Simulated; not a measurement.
## GdTe: parallel and opposed starts

Does GdTe prefer parallel or opposed moments?

Program: an electronic-structure code. Level of theory: PBE with U = 6 eV on Gd f; plane-wave spin-polarised DFT, collinear, PAW, self-consistent single point; PAW set soft_1. Results are calculated unless marked as measured.

Most raw output is cut from this account.

In doubt: couplings from runs with rigid moments are approximate, which bears on exchange couplings and what follows from them.

### Step 1. The structure

The structure is cubic, space group Fm-3m (No. 225). Conventional cell: a = 6.226 Å, b = 6.226 Å, c = 6.226 Å, α = 90.00°, β = 90.00°, γ = 90.00°. Nearest to Gd lie 6 Te at 3.11 Å. Nearest to Te lie 6 Gd at 3.11 Å. Farther neighbours and most contacts between anions are not listed.

### Step 2. Order 1, typed as ferro +

A self-consistent run from these starting moments shows which magnetic state they lead to.

All moments start parallel, the simplest order.

The input, input.yaml:

```yaml
crystal:
  lattice:
    - [0.0, 3.1129287316, 3.1129287316]
    - [3.1129287316, 0.0, 3.1129287316]
    - [3.1129287316, 3.1129287316, 0.0]
  atoms:
    - { symbol: Gd, position: [0.0, 0.0, 0.0], spin: 7.0 }
    - { symbol: Te, position: [0.5, 0.5, 0.5] }
magnetization:
  spin_polarized: true
kpoints:
  mp_grid: { grid: [6, 6, 6] }
hamiltonian:
  xc: pbe
  hubbard:
    sites: [{ species: Gd, l: f, u_eff: 6.0 }]
    projectors: ortho-atomic
  pseudopotentials: { kind: paw, paw: { folder: soft_1 } }
scf:
  occupations: { method: fermi_dirac, width: 0.05 }
  lower_state_search: "off"
checkpoint:
  write: ground.run
  compress: false
  write_wavefunctions: false
  write_every: 100000
```

The run is started by

```console
> dft run input.yaml --threads 4 --pin off --max-ram 8192MiB --backend cpu --events-out ev --progress --plain --runs-dir out
```

It took 8 s on 4 threads of Intel Xeon Platinum 8259CL at 2.50GHz (Skylake/Cascade Lake), shared host; peak memory 0.39 GiB.

Site moment by atom:

```
atom  site moment (μB)
 Gd1              7.16
 Te2             -0.05
```

The run ends ferromagnetic, with moments up to 7.16 μB.

### Step 3. Order 2, typed as antiferro q=(0,0,1/2) +−

Wavevectors q are in fractions of the reciprocal vectors of the first cell as typed.

Opposed moments come next; the k mesh has the same density, so that energies compare.

This order needs a doubled cell of 4 atoms.

input.yaml, the sections that differ from step 2:

```yaml
crystal:
  lattice:
    - [0.0, 3.1129287316, 3.1129287316]
    - [3.1129287316, 0.0, 3.1129287316]
    - [6.2258574632, 6.2258574632, 0.0]
  atoms:
    - { symbol: Gd, position: [0.0, 0.0, 0.0], spin: 7.0 }
    - { symbol: Gd, position: [0.0, 0.0, 0.5], spin: -7.0 }
    - { symbol: Te, position: [0.5, 0.5, 0.25] }
    - { symbol: Te, position: [0.5, 0.5, 0.75] }
kpoints:
  mp_grid: { grid: [6, 6, 3] }
# magnetization, hamiltonian, scf, checkpoint: as in step 2
```

The job ended after 3.5 s (4 threads; peak memory 0.6 GiB; 12 s of CPU time).

Site moment by atom:

| atom | site moment (μB) |
| --- | --- |
| Gd1 | 7.22 |
| Gd2 | -7.22 |
| Te3 | 0.00 |
| Te4 | 0.00 |

The run ends antiferromagnetic, with moments up to 7.22 μB, 13.9 meV an atom below the first run in free energy.

### Step 4. Order 3, typed as antiferro q=(0,1/2,1/2) +−

The density is converged from the given moments; the state reached depends on that start.

This order needs a doubled cell of 4 atoms.

This run holds the same structure in another cell (b 4.402 → 8.805 Å, c 8.805 → 7.625 Å, α 60.0 → 30.0°, β 60.0 → 54.7°).

input.yaml, the sections that differ from step 3:

```yaml
crystal:
  lattice:
    - [0.0, 3.1129287316, 3.1129287316]
    - [6.2258574632, 0.0, 6.2258574632]
    - [6.2258574632, 3.1129287316, 3.1129287316]
  atoms:
    - { symbol: Gd, position: [0.0, 0.0, 0.0], spin: 7.0 }
    - { symbol: Gd, position: [0.0, 0.5, 0.0], spin: -7.0 }
    - { symbol: Te, position: [0.5, 0.0, 0.5] }
    - { symbol: Te, position: [0.5, 0.5, 0.5] }
kpoints:
  mp_grid: { grid: [6, 3, 6] }
# magnetization, hamiltonian, scf, checkpoint: as in step 3
```

Run time: 3.7 s. Hardware: 4 threads; peak memory 0.67 GiB; 12 s of CPU time.

Site moment by atom:

```
atom  site moment (μB)
 Gd1              7.14
 Gd2             -7.14
 Te3              0.01
 Te4             -0.01
```

The run ends antiferromagnetic, with moments up to 7.14 μB, 0.521 meV an atom above the first run in free energy.

### Step 5. Ranking

Lowest of the starts tried; no proof of the ground state. Ranking, by row:

```
               typed order        final state  order kept  energy over the lowest (meV an atom)  energy (meV a magnetic atom)  largest moment (μB)  net moment (μB a cell)  atoms
  antiferro q=(0,0,1/2) +-  antiferromagnetic         yes                                     0                             0                7.216                       0      4
                   ferro +      ferromagnetic         yes                                 13.89                         27.79                 7.16                   7.301      2
antiferro q=(0,1/2,1/2) +-  antiferromagnetic         yes                                 14.41                         28.83                7.141                       0      4
```

### Step 6. Against a Heisenberg model

Couplings from a run on the lowest state (rigid moments), the nearest shells, then any above a tenth of the largest J:

```csv
pair,distance (Å),mean J (meV),range within the shell (meV)
Gd–Gd,4.40,-0.366,0.33
Gd–Gd,6.23,-2.04,0
Gd–Gd,7.63,0.250,0.12
Gd–Gd,8.80,-0.0364,0.11
Gd–Gd,9.84,0.143,0.012
```

With E = −Σ J e·e over ordered pairs, summed pair by pair out to 10.78 Å, the orders cost (meV a magnetic atom):

```
               typed order  self-consistent  from the couplings
  antiferro q=(0,0,1/2) +-              0.0                 0.0
                   ferro +             27.8                21.3
antiferro q=(0,1/2,1/2) +-             28.8                28.0
```

### Step 7. Outcome

| Item | Value |
| --- | --- |
| lowest state found | antiferromagnetic (typed antiferro q=(0,0,1/2) +−) |
| largest site moment in that state | 7.22 μB |
| net moment a cell in that state | 0 μB |
| next state | ferromagnetic, 27.8 meV a magnetic atom higher |

Of the runs that finished, the antiferromagnetic state from the start «antiferro q=(0,0,1/2) +−» lies lowest, with moments up to 7.22 μB, 28 meV a magnetic atom below the next, a ferromagnetic state. The moments on Gd change by no more than 2 % between the orders, so they keep their size. The couplings rank the orders as the self-consistent runs do; the largest miss is 6.48 meV, on an order at 27.8 meV.

**Limits.** Only free energies at a smearing of 0.05 eV are compared; with states at the Fermi level the differences shift at zero width. Only 3 distinct collinear end states were compared; further patterns, canted and longer-period orders are not in the ranking. The cell is a computed entry of a database, at its computed volume; whether it is the phase that this substance takes at low temperature was not checked, so the results belong to this structure alone. The program's own search for lower states was off in the run that this rests on. The 4f shell is half filled, so it carries no orbital moment to first order.

[Logs and program files are shortened in this print: banners, set-up blocks, solver, clock and traceback lines can be left out without a mark of their own.]

[Logs are printed without paths, hosts, clocks, repeated set-up lines and the standing remarks that a program may print on its own settings, such as how far it seeks lower states.]

[Hosts, paths, dates, database ids (printed as entryN), source tags and the programs' standing remarks are cut or masked in the printed files.]

[Where a cell is said to come from a database of computed structures, the database is the Materials Project.]
